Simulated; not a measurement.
# The self-interstitial Al_i (4-fold void) in AlN (F-43m) at charge +1

How does the lattice of AlN (F-43m) respond to Al_i (4-fold void) at charge +1, and which states lie at the filling edge? The model is a cell of 54 host atoms with 1 Al put in.

Calculated with an electronic-structure code; plane-wave PAW DFT, r2SCAN and PBEsol; relaxation and single points of a defect supercell at fixed charge in a uniform background.

## (1) The structure

The cell holds 55 atoms: 28 Al and 27 N. Its edges and angles: a = 9.269 Å, b = 9.269 Å, c = 9.269 Å, α = 60.0°, β = 60.0°, γ = 60.0°. It derives from AlN (space group F-43m). Nearest the centre at fractional (0.250, 0.917, 0.250): Al55 at 0.00 Å, Al21 at 1.89 Å, Al19 at 1.89 Å, Al3 at 1.89 Å, Al33 at 1.89 Å, N20 at 2.18 Å, N4 at 2.18 Å, N2 at 2.18 Å. The cell carries charge +1.

Structure file:

```xyz
55
Lattice="0.0000 6.5542 6.5542 6.5542 0.0000 6.5542 6.5542 6.5542 0.0000" Properties=species:S:1:pos:R:3 pbc="T T T"
Al    0.0000    0.0000    0.0000
N     1.0924    1.0924    1.0924
Al    2.1847    2.1847    0.0000
N     3.2771    3.2771    1.0924
Al    4.3695    4.3695    0.0000
N     5.4618    5.4618    1.0924
Al    2.1847    0.0000    2.1847
N     3.2771    1.0924    3.2771
Al    4.3695    2.1847    2.1847
N     5.4618    3.2771    3.2771
Al    6.5542    4.3695    2.1847
N     7.6466    5.4618    3.2771
Al    4.3695    0.0000    4.3695
N     5.4618    1.0924    5.4618
Al    6.5542    2.1847    4.3695
N     7.6466    3.2771    5.4618
Al    8.7389    4.3695    4.3695
N     9.8313    5.4618    5.4618
Al    0.0000    2.1847    2.1847
N     1.0924    3.2771    3.2771
Al    2.1847    4.3695    2.1847
N     3.2771    5.4618    3.2771
Al    4.3695    6.5542    2.1847
N     5.4618    7.6466    3.2771
Al    2.1847    2.1847    4.3695
N     3.2771    3.2771    5.4618
Al    4.3695    4.3695    4.3695
N     5.4618    5.4618    5.4618
Al    6.5542    6.5542    4.3695
N     7.6466    7.6466    5.4618
Al    4.3695    2.1847    6.5542
N     5.4618    3.2771    7.6466
Al    6.5542    4.3695    6.5542
N     7.6466    5.4618    7.6466
Al    8.7389    6.5542    6.5542
N     9.8313    7.6466    7.6466
Al    0.0000    4.3695    4.3695
N     1.0924    5.4618    5.4618
Al    2.1847    6.5542    4.3695
N     3.2771    7.6466    5.4618
Al    4.3695    8.7389    4.3695
N     5.4618    9.8313    5.4618
Al    2.1847    4.3695    6.5542
N     3.2771    5.4618    7.6466
Al    4.3695    6.5542    6.5542
N     5.4618    7.6466    7.6466
Al    6.5542    8.7389    6.5542
N     7.6466    9.8313    7.6466
Al    4.3695    4.3695    8.7389
N     5.4618    5.4618    9.8313
Al    6.5542    6.5542    8.7389
N     7.6466    7.6466    9.8313
Al    8.7389    8.7389    8.7389
N     9.8313    9.8313    9.8313
Al    7.6466    3.2771    7.6466
```

Screening for the image-charge correction: ε∞ = 4.64, ε0 = 8.51, computed on the host (DFPT, PBEsol, on the r2SCAN cell), and a cell off the functional's own equilibrium shifts the ionic part.

The cell's shortest repeat is 9.3 Å.

## (2) Relaxing the atoms, r2SCAN

Each atom starts 0.05 Å or so off its site in a random direction: a symmetric start keeps its symmetry, and would miss off-centre moves and Jahn–Teller distortions. Forces are taken at one point at (¼, ¼, ¼). The cell holds 1 electron fewer than the neutral one, with a uniform background that keeps it neutral on the whole.

qp1.relax/input.yaml

```yaml
crystal:
  lattice:
    - [0.0, 2.18472995, 2.18472995]
    - [2.18472995, 0.0, 2.18472995]
    - [2.18472995, 2.18472995, 0.0]
  atoms:
    - { symbol: Al, position: [0.0, 0.0, 0.0] }
    - { symbol: "N", position: [0.25, 0.25, 0.25] }
  supercell: [3, 3, 3]
  defects: [{ interstitial: { symbol: Al, position: [0.25, 0.916667, 0.25] } }]
total_charge: 1
basis:
  ecutwfc: 500
  xc_grid: 2
hamiltonian:
  xc: r2scan
  pseudopotentials: { kind: paw, paw: { folder: soft_1 } }
kpoints:
  mp_grid: { grid: [1, 1, 1], shift: [0.25, 0.25, 0.25] }
scf:
  occupations: { method: fixed }
  max_iter: 100
output:
  forces: true
  charged_corrections: { epsilon: 4.64, static_epsilon: 8.51 }
relax:
  f_tol: 0.02
  max_steps: 80
  random_displacement: { amplitude: 0.05, seed: 7515 }
checkpoint:
  write: "../qp1.relax.run"
  compress: false
  write_wavefunctions: true
  write_every: 100000
```

On the command line:

```
$ dft run input.yaml --threads 4 --pin off --max-ram 7536MiB --backend cpu --events-out ev --progress --plain --runs-dir out
```

Numbers of over 12 decimals in the logs are rounded to 6 here.

The log of the run:

```text
[... repeated set-up lines and file paths are left out, and long positions are rounded to six places ...]
Engine: dft, aarch64-unknown-linux-gnu
Pseudopotentials: kind: paw
Pseudopotential: Al, paw, valence charge 3, recommended cutoff 500 eV (meta_gga), soft_1/Al.paw
Pseudopotential: N, paw, valence charge 5, recommended cutoff 500 eV (meta_gga), soft_1/N.paw
Functional definition: r2SCAN
  parameter k0 = 0.174
  parameter k1 = 0.065
  parameter a1 = 4.9479
  exchange = r2scan_x(k0 = k0, k1 = k1, a1 = a1)
  correlation = r2scan_c
Crystal: 55 atoms, lattice volume = 563.102 Å³
Basis set: ecut = 500 eV, 14331 PW (Γ), exchange–correlation on 144×144×144 points (8 copies of the dense FFT grid, shifted against one another)
Bands: 164, of which v1, the nominal top of the filled ones, is band 109 counted from 1 (108 counted from 0)
Symmetry: 1 space group operations
k-points: 1
Non-local potential: Al, projectors of the file, l = 0: 2, l = 1: 2, l = 2: 1
Non-local potential: N, projectors of the file, l = 0: 2, l = 1: 2, l = 2: 1
PAW form: soft (Blöchl's): semilocal exchange-correlation on the pseudo side does not see the compensation charge
PAW frozen core: Al, regenerated for the run's functional (the file was generated under x = pbe(κ = 0.804, μ = 0.219515), c = pbe(β = 0.066725))
PAW frozen core: N, regenerated for the run's functional (the file was generated under x = pbe(κ = 0.804, μ = 0.219515), c = pbe(β = 0.066725))
PAW one-centre angular grid: Al, 302 points (default); XC on 160 Gauss nodes
PAW one-centre angular grid: N, 302 points (default); XC on 160 Gauss nodes
Initial density: superposition of atomic densities (chi_scale 0.1, normalization cell, long waves kept (reshape's long-wave potential 0.13 eV rms))
Initial wavefunctions: pseudopotential atomic-orbital guess
Functional: x = r2scan, c = r2scan; τ floored in thin density (d = 2e-4 eV/Å³)
SCF iter   1: F=—  HF=-25626.728007 eV  |F-HF|=—  |Δ(HF+E_count)|=         —  Δρ=1.39e-1  dr2=1.35e2  dr2_τ=1.51e1  ethr=3.10e-3  ⟨swp⟩=4.0  Hψ=564  notcnv=0  defer=52
preconditioner: auto → Resta (q_TF=auto, 2.329 Å⁻¹)  ε∞=3.3  [insulator: Δε(μ)=2.423 eV  Ē_g=15.192 eV  n_scr=112 (ndim 8)  ℏωp=23.1 eV  f_vac=0.000  ε∞_Penn≈3.3]
SCF iter   2: F=—  HF=-25593.039883 eV  |F-HF|=—  |Δ(HF+E_count)|=    3.37e1  Δρ=4.81e-2  dr2=9.99e0  dr2_τ=2.89e0  ethr=3.10e-3  ⟨swp⟩=4.0  Hψ=297  notcnv=0  defer=51
SCF iter   3: F=—  HF=-25595.291714 eV  |F-HF|=—  |Δ(HF+E_count)|=    2.25e0  Δρ=2.42e-2  dr2=2.16e0  dr2_τ=1.20e-1  ethr=3.10e-3  ⟨swp⟩=3.0  Hψ=227  notcnv=0  defer=52
SCF iter   4: F=—  HF=-25595.572865 eV  |F-HF|=—  |Δ(HF+E_count)|=   2.81e-1  Δρ=2.54e-3  dr2=3.22e-2  dr2_τ=3.99e-3  ethr=9.89e-4  ⟨swp⟩=3.0  Hψ=268  notcnv=0  defer=51
SCF iter   5: F=—  HF=-25595.577613 eV  |F-HF|=—  |Δ(HF+E_count)|=   4.75e-3  Δρ=7.85e-4  dr2=2.88e-3  dr2_τ=3.52e-4  ethr=1.48e-5  ⟨swp⟩=3.0  Hψ=202  notcnv=0  defer=53
SCF iter   6: F=—  HF=-25595.578144 eV  |F-HF|=—  |Δ(HF+E_count)|=   5.32e-4  Δρ=4.24e-4  dr2=1.02e-3  dr2_τ=1.47e-4  ethr=1.32e-6  ⟨swp⟩=2.0  Hψ=272  notcnv=0  defer=53
SCF iter   7: F=—  HF=-25595.578001 eV  |F-HF|=—  |Δ(HF+E_count)|=   1.43e-4  Δρ=6.74e-5  dr2=2.67e-5  dr2_τ=1.80e-6  ethr=4.66e-7  ⟨swp⟩=2.0  Hψ=222  notcnv=0  defer=53
SCF iter   8: F=-25595.578006 eV  HF=-25595.578008 eV  |F-HF|=2.81e-6  |Δ(HF+E_count)|=   7.43e-6  Δρ=2.77e-5  dr2=4.33e-6  dr2_τ=5.99e-7  ethr=4.59e-9  ⟨swp⟩=4.0  Hψ=465  notcnv=0
SCF 1 converged in 8 iterations: F = -25595.578006 eV  dr2 = 4.33e-6
  greatest PAW one-centre occupation: 0.828 electrons in one spin orbital (limit 2), on the Al atom at site 54 (counted from 0), in its partial waves of l = 0
relax step   1: F+E_penalty+E_count = -25595.57800568 eV  Δ(F+E_penalty+E_count) = +0.000e0 eV  max|allowed force component| = 8.297e0 eV/Å  Δτ_max = 0.0000 Å  (8 SCF iters, dr2 threshold 1.00e-5 eV, accepted)
[... the SCF cycles and remarks between the steps are left out from here to the last step ...]
relax step   2: F+E_penalty+E_count = -25602.18878170 eV  Δ(F+E_penalty+E_count) = -6.611e0 eV  max|allowed force component| = 3.290e0 eV/Å  Δτ_max = 0.1903 Å  (6 SCF iters, dr2 threshold 1.00e-4 eV, accepted)
relax step   3: F+E_penalty+E_count = -25603.77502334 eV  Δ(F+E_penalty+E_count) = -1.586e0 eV  max|allowed force component| = 1.134e0 eV/Å  Δτ_max = 0.2000 Å  (6 SCF iters, dr2 threshold 1.00e-4 eV, accepted)
relax step   4: F+E_penalty+E_count = -25603.84963318 eV  Δ(F+E_penalty+E_count) = -7.461e-2 eV  max|allowed force component| = 1.162e0 eV/Å  Δτ_max = 0.2000 Å  (6 SCF iters, dr2 threshold 1.00e-4 eV, accepted)
relax step   5: F+E_penalty+E_count = -25604.19943924 eV  Δ(F+E_penalty+E_count) = -3.498e-1 eV  max|allowed force component| = 5.145e-1 eV/Å  Δτ_max = 0.1017 Å  (6 SCF iters, dr2 threshold 1.00e-4 eV, accepted)
relax step   6: F+E_penalty+E_count = -25604.68339123 eV  Δ(F+E_penalty+E_count) = -4.840e-1 eV  max|allowed force component| = 9.780e-1 eV/Å  Δτ_max = 0.2000 Å  (6 SCF iters, dr2 threshold 5.19e-5 eV, accepted)
relax step   7: F+E_penalty+E_count = -25604.50589801 eV  Δ(F+E_penalty+E_count) = +1.775e-1 eV  max|allowed force component| = 1.793e0 eV/Å  Δτ_max = 0.1955 Å  (6 SCF iters, dr2 threshold 1.00e-4 eV, rejected (line search))
relax step   8: F+E_penalty+E_count = -25604.51087961 eV  Δ(F+E_penalty+E_count) = +1.725e-1 eV  max|allowed force component| = 1.303e0 eV/Å  Δτ_max = 0.0947 Å  (8 SCF iters, rejected (line search))
relax step   9: F+E_penalty+E_count = -25604.88794738 eV  Δ(F+E_penalty+E_count) = -2.046e-1 eV  max|allowed force component| = 3.047e-1 eV/Å  Δτ_max = 0.0452 Å  (8 SCF iters, accepted)
relax step  10: F+E_penalty+E_count = -25604.96014808 eV  Δ(F+E_penalty+E_count) = -7.220e-2 eV  max|allowed force component| = 4.376e-1 eV/Å  Δτ_max = 0.1000 Å  (6 SCF iters, dr2 threshold 9.01e-6 eV, accepted)
relax step  11: F+E_penalty+E_count = -25604.93735119 eV  Δ(F+E_penalty+E_count) = +2.280e-2 eV  max|allowed force component| = 6.863e-1 eV/Å  Δτ_max = 0.1500 Å  (6 SCF iters, dr2 threshold 1.86e-5 eV, rejected (line search))
relax step  12: F+E_penalty+E_count = -25605.00204429 eV  Δ(F+E_penalty+E_count) = -4.190e-2 eV  max|allowed force component| = 2.246e-1 eV/Å  Δτ_max = 0.0750 Å  (7 SCF iters, accepted)
relax step  13: F+E_penalty+E_count = -25605.01099546 eV  Δ(F+E_penalty+E_count) = -8.951e-3 eV  max|allowed force component| = 3.024e-1 eV/Å  Δτ_max = 0.0750 Å  (6 SCF iters, dr2 threshold 1.33e-5 eV, accepted)
relax step  14: F+E_penalty+E_count = -25605.01973598 eV  Δ(F+E_penalty+E_count) = -8.741e-3 eV  max|allowed force component| = 1.196e-1 eV/Å  Δτ_max = 0.0130 Å  (4 SCF iters, dr2 threshold 2.41e-5 eV, accepted)
relax step  15: F+E_penalty+E_count = -25605.01881701 eV  Δ(F+E_penalty+E_count) = +9.190e-4 eV  max|allowed force component| = 2.364e-1 eV/Å  Δτ_max = 0.0564 Å  (6 SCF iters, dr2 threshold 2.24e-6 eV, rejected (line search))
relax step  16: F+E_penalty+E_count = -25605.02306026 eV  Δ(F+E_penalty+E_count) = -3.324e-3 eV  max|allowed force component| = 4.191e-2 eV/Å  Δτ_max = 0.0275 Å  (7 SCF iters, accepted)
relax step  17: F+E_penalty+E_count = -25605.01883932 eV  Δ(F+E_penalty+E_count) = +4.221e-3 eV  max|allowed force component| = 1.694e-1 eV/Å  Δτ_max = 0.0363 Å  (7 SCF iters, rejected (line search))
relax step  18: F+E_penalty+E_count = -25605.02356430 eV  Δ(F+E_penalty+E_count) = -5.040e-4 eV  max|allowed force component| = 3.714e-2 eV/Å  Δτ_max = 0.0173 Å  (7 SCF iters, accepted)
SCF iter   1: F=—  HF=-25605.024435 eV  |F-HF|=—  |Δ(HF+E_count)|=         —  Δρ=5.53e-4  dr2=1.74e-3  dr2_τ=3.36e-3  ethr=1.32e-5  ⟨swp⟩=5.0  Hψ=328  notcnv=0  defer=53
SCF iter   2: F=—  HF=-25605.024278 eV  |F-HF|=—  |Δ(HF+E_count)|=   1.57e-4  Δρ=2.92e-4  dr2=3.84e-4  dr2_τ=1.87e-5  ethr=7.97e-7  ⟨swp⟩=3.0  Hψ=266  notcnv=0  defer=52
SCF iter   3: F=—  HF=-25605.024240 eV  |F-HF|=—  |Δ(HF+E_count)|=   3.76e-5  Δρ=1.02e-4  dr2=5.47e-5  dr2_τ=9.65e-6  ethr=1.76e-7  ⟨swp⟩=2.0  Hψ=195  notcnv=0  defer=51
SCF iter   4: F=—  HF=-25605.024022 eV  |F-HF|=—  |Δ(HF+E_count)|=   2.18e-4  Δρ=2.32e-5  dr2=2.05e-6  dr2_τ=1.77e-7  ethr=2.51e-8  ⟨swp⟩=2.0  Hψ=211  notcnv=0  defer=51
SCF iter   5: F=—  HF=-25605.024023 eV  |F-HF|=—  |Δ(HF+E_count)|=   9.95e-7  Δρ=6.70e-6  dr2=2.21e-7  dr2_τ=3.46e-8  ethr=9.42e-10  ⟨swp⟩=2.0  Hψ=222  notcnv=0  defer=51
SCF iter   6: F=-25605.024023 eV  HF=-25605.024023 eV  |F-HF|=1.00e-8  |Δ(HF+E_count)|=   3.37e-8  Δρ=2.17e-6  dr2=2.38e-8  dr2_τ=4.14e-9  ethr=4.59e-11  ⟨swp⟩=4.0  Hψ=388  notcnv=0
SCF 19 converged in 6 iterations: F = -25605.024023 eV  dr2 = 2.38e-8
relax step  19: F+E_penalty+E_count = -25605.02402302 eV  Δ(F+E_penalty+E_count) = -4.587e-4 eV  max|allowed force component| = 1.474e-2 eV/Å  Δτ_max = 0.0183 Å  (6 SCF iters, accepted)
NSCF: frozen V_eff on 1 k-points
the band table was solved once a step of the walk had ended and its energy, with any forces and stress, was formed, with the checks that follow a solve (950 applications of the Hamiltonian). They found nothing against the state; [...]
iter 1 solved again at ethr=1.09e-11 eV; its pass at ethr=3.10e-3 eV (dr2=2.38e-8 eV) is discarded
SCF iter   1: F=—  HF=-25605.024023 eV  |F-HF|=—  |Δ(HF+E_count)|=         —  Δρ=2.17e-6  dr2=2.38e-8  dr2_τ=4.12e-9  ethr=1.09e-11  ⟨swp⟩=1.0  Hψ=457  notcnv=0
SCF iter   2: F=-25605.024023 eV  HF=-25605.024023 eV  |F-HF|=1.79e-9  |Δ(HF+E_count)|=   1.58e-9  Δρ=7.78e-7  dr2=2.78e-9  dr2_τ=5.66e-10  ethr=1.09e-11  ⟨swp⟩=3.0  Hψ=382  notcnv=0
SCF 20 converged in 2 iterations: F = -25605.024023 eV  dr2 = 2.78e-9
NSCF: frozen V_eff on 1 k-points
the band table was solved once a step of the walk had ended and its energy, with any forces and stress, was formed, with the checks that follow a solve (638 applications of the Hamiltonian). They found nothing against the state; [...]
SCF converged after 2 iterations
Free energy (F): -25605.024023 eV
Harris-Foulkes:  -25605.024023 eV  (|F-HF|=1.79e-9)
Internal energy: -25605.024023 eV  (E = F + TS)
E sigma→0 (E₀):  -25605.024023 eV
Fermi energy:    9.796367 eV
--- Per-component energies (eV) ---
  E_band       = 374.850972
  E_kinetic    = 4302.217702
  E_local      = -5668.789567  (includes V_loc(G=0)·N_el)
  E_nonlocal   = 1191.815535
  E_hartree    = 2130.744807
  E_xc         = -2633.608051
  E_vxc        = -3211.628022  (∫ρ·V_xc dr)
  E_paw        = -16812.781567  (= ΣΔE_a)
  E_vpaw       = -671.019444  (= ΣTr[D̂ρ^β])
  E_aug_tail   = 0.000013  (compensation charges beyond the density's cutoff)
  E_vtau       = 170.765195  (kinetic-family band-sum trace: ∫τ·v_τ [+ j·A + Jᵃ·Aᵃ] dr)
  E_ewald      = -8112.141618
  E_core_change = -2.481276  (= ΣΔE_core)
  E_smearing   = -0.000000  (= −TS)
  E_closure    = -0.000000  (closes the sum)
  E_deformation_potential = 17.640266  (in the stress; not in F)
  Σ components = -25605.024023   (vs F -25605.024023, Δ=0.00e0)
--- Forces (eV/Å), atoms counted from 1 ---
  atom   1  Al    -0.00204813    -0.00312670     0.00060005
  atom   2  N      0.00308059     0.00203450     0.00145043
  atom   3  Al     0.00683738    -0.00023334    -0.00300233
  atom   4  N     -0.00024886     0.00552615     0.00491604
  [... 14 atoms left out ...]
  atom  19  Al    -0.00181445    -0.00474366    -0.00011016
  atom  20  N      0.00302910     0.00410725     0.00154299
  atom  21  Al     0.00221187     0.00287410    -0.00409373
  [... 10 atoms left out ...]
  atom  32  N     -0.00057097     0.00303707    -0.00095844
  atom  33  Al    -0.00122952     0.00194166    -0.00232356
  atom  34  N      0.00052093    -0.00303823     0.00264868
  [... 20 atoms left out ...]
  atom  55  Al     0.00108014     0.00314624    -0.00048772
  max |Σ_I F_I| component: 1.30e-2 eV/Å
--- Charged-cell corrections in eV (Makov–Payne, q = +1.000 e, ε = 8.510) ---
  F (periodic)     = -25605.024023  (uncorrected; the corrections below are reported, never added to it)
  E_corr1          = +0.295917  (monopole, q²α_M/2εL)
  F Makov-Payne    = -25604.728106  (F + E_corr1; no measured alignment; for a localised charge, not one spread in a band: unchecked)
  no potential alignment in this run, which stands beside a crystal: run the host's input off dft write-host-input, and read the two finished runs by dft place-levels (neither reads a slab, a wire or a sheet, whose cell leaves a vacuum)
--- Band table (eV) ---
  k-point 0: bands = ["-8.9012", "-8.1512", "-7.9152", "-7.7148", [... 156 left out ...] "18.4120", "18.5417", "18.6469", "18.8858"]
--- Relaxed structure (19 steps of the walk, 14 accepted, 0 SCFs on fresh bases) ---
  F+E_penalty+E_count = -25605.02402302 eV   max|allowed force component| = 1.474e-2 eV/Å
  atoms:
    - { symbol: Al, position: [-0.000376, -0.004029, 0.006483] }
    - { symbol: N, position: [0.103332, 0.078023, 0.075427] }
    - { symbol: Al, position: [-0.003512, -0.008057, 0.357176] }
    - { symbol: N, position: [0.059825, 0.090298, 0.448577] }
    [... 14 atoms left out ...]
    - { symbol: Al, position: [0.353233, 0.019917, -0.089924] }
    - { symbol: N, position: [0.425725, 0.092924, 0.021217] }
    - { symbol: Al, position: [0.304735, -0.028143, 0.398458] }
    [... 10 atoms left out ...]
    - { symbol: N, position: [0.410849, 0.770568, 0.075457] }
    - { symbol: Al, position: [0.324792, 0.663854, 0.357214] }
    - { symbol: N, position: [0.423155, 0.727018, 0.448758] }
    [... 20 atoms left out ...]
    - { symbol: Al, position: [0.290402, 0.957950, 0.175326] }
```

Elapsed: 2 min, on 4 threads of Arm Neoverse V2, shared host; peak memory 1.1 GiB; 7.8 min of CPU time.

Relaxation path:

```
step  energy less that of the first step (eV)  largest force component (eV/Å)
   1                                   0.0000                          8.2970
   2                                  -6.6108                          3.2900
   3                                  -8.1970                          1.1343
   4                                  -8.2716                          1.1617
   5                                  -8.6214                          0.5145
   6                                  -9.1054                          0.9780
   7                                  -8.9279                          1.7933
   8                                  -8.9329                          1.3026
   9                                  -9.3099                          0.3047
  10                                  -9.3821                          0.4376
  11                                  -9.3593                          0.6863
  12                                  -9.4240                          0.2246
  13                                  -9.4330                          0.3024
  14                                  -9.4417                          0.1196
  15                                  -9.4408                          0.2364
  16                                  -9.4451                          0.0419
  17                                  -9.4408                          0.1694
  18                                  -9.4456                          0.0371
  19                                  -9.4460                          0.0147
```

Relaxation steps 7, 8, 11, 15, 17 were tried and not accepted.

The atoms that moved most (Å, from the sites as typed, ahead of the random displacement, the mean shift of all atoms taken out):

```
atom      dx      dy      dz  length
Al19  -0.461  -0.458   0.253   0.697
Al55  -0.221  -0.223   0.527   0.614
Al21   0.240   0.241  -0.380   0.510
 N20  -0.347  -0.347   0.114   0.503
 N24  -0.291  -0.291   0.254   0.484
 N34   0.057   0.254  -0.116   0.285
  N4   0.252   0.056  -0.116   0.284
Al33   0.136   0.102  -0.082   0.189
```

The largest force component ends at 0.0147 eV/Å, within the tolerance of 0.02 eV/Å. The energy fell by 9.45 eV, counted from the randomly displaced start.

Neighbours of Al55 at the end:

```
atom  distance (Å)
 N20         1.780
  N2         1.936
 N32         1.938
Al19         2.050
Al21         2.207
 Al3         2.333
Al33         2.334
  N4         2.749
 N34         2.753
```

(Continued in part 2 of 2.)

[Logs are printed without paths, hosts, clocks, repeated set-up lines and the standing remarks that a program may print on its own settings, such as how far it seeks lower states.]

[Hosts, paths, dates, database ids (printed as entryN), source tags and the programs' standing remarks are cut or masked in the printed files.]

[A defect's name tells the site on which it was built; relaxed atoms can leave that site.]

[For some hosts the program warned that the k-mesh of the response run may be too coarse for force constants and the static dielectric constant; such warnings are not shown here.]
